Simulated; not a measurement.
## LiTaO3 (R3c): refractive index against wavelength

The refractive index of LiTaO3 (R3c) along x below the direct gap (3.93 eV on the mesh) is read from one computed spectrum, n = √(Re ε). x, y and z are the Cartesian axes of the input cell.

Cell: a, b, c = 5.474, 5.474, 5.474 Å (primitive vectors), 10 atoms.

Method: PBE, independent particles, k-mesh 6×6×6 with interpolation inside its cells, Gaussian parameter 0.1 eV.

Launch of the response step: `dft run input.yaml --threads 4 --pin off --max-ram 8192MiB --backend cpu --events-out ev --progress --plain --runs-dir out`. The run took 44 s, on 4 threads of Intel(R) Xeon(R) Processor @ 2.70GHz (shared host).

```tsv
wavelength (nm)	photon energy E (eV)	n
1310	0.946	2.3124
1064	1.165	2.3224
850	1.459	2.3398
700	1.771	2.3639
633	1.959	2.3816
532	2.331	2.4254
450	2.755	?
```

In the single-oscillator model n² − 1 = E₀E_d/(E₀² − E²), so 1/(n² − 1) = E₀/E_d − E²/(E₀E_d) is linear in E².

Working, on the rows shown:

| x = E² (eV²) | y = 1/(n² − 1) |
| --- | --- |
| 0.895757 | 0.230033 |
| 1.35784 | 0.227607 |
| 2.12762 | 0.22348 |
| 3.13716 | 0.217959 |
| 3.83641 | 0.21404 |
| 5.43137 | 0.20481 |

Means: x̄ = 2.7977, ȳ = 0.21966. Σ(x − x̄)(y − ȳ) = -0.07926, Σ(x − x̄)² = 14.27. Slope = -0.07926 / 14.27 = -0.005554; intercept = ȳ − slope · x̄ = 0.23519. Turned back into n, the line misses the rows shown by at most 0.0011.

Question: Fill in the last column of the withheld row.

Answer: At x = 7.5912 the line gives y = 0.19303, that is 2.4861. The run gave 2.4944, so the extrapolation is off by 0.0083, 5 % of the range in the table.

Refitted with all rows, the slope is -0.00574 and the intercept 0.23562. These give E₀ = √(intercept/−slope) = 6.41 eV and E_d = E₀/intercept = 27.2 eV; E₀ is 1.6 times the direct gap. The electronic limit at long wavelengths, without lattice vibrations, is n = √(1 + 1/intercept) = 2.290. Excitons are left out and so are local fields; PBE gaps are as a rule too small. Spin-orbit coupling is left out.

[Logs are printed without paths, hosts, clocks, repeated set-up lines and the standing remarks that a program may print on its own settings, such as how far it seeks lower states.]
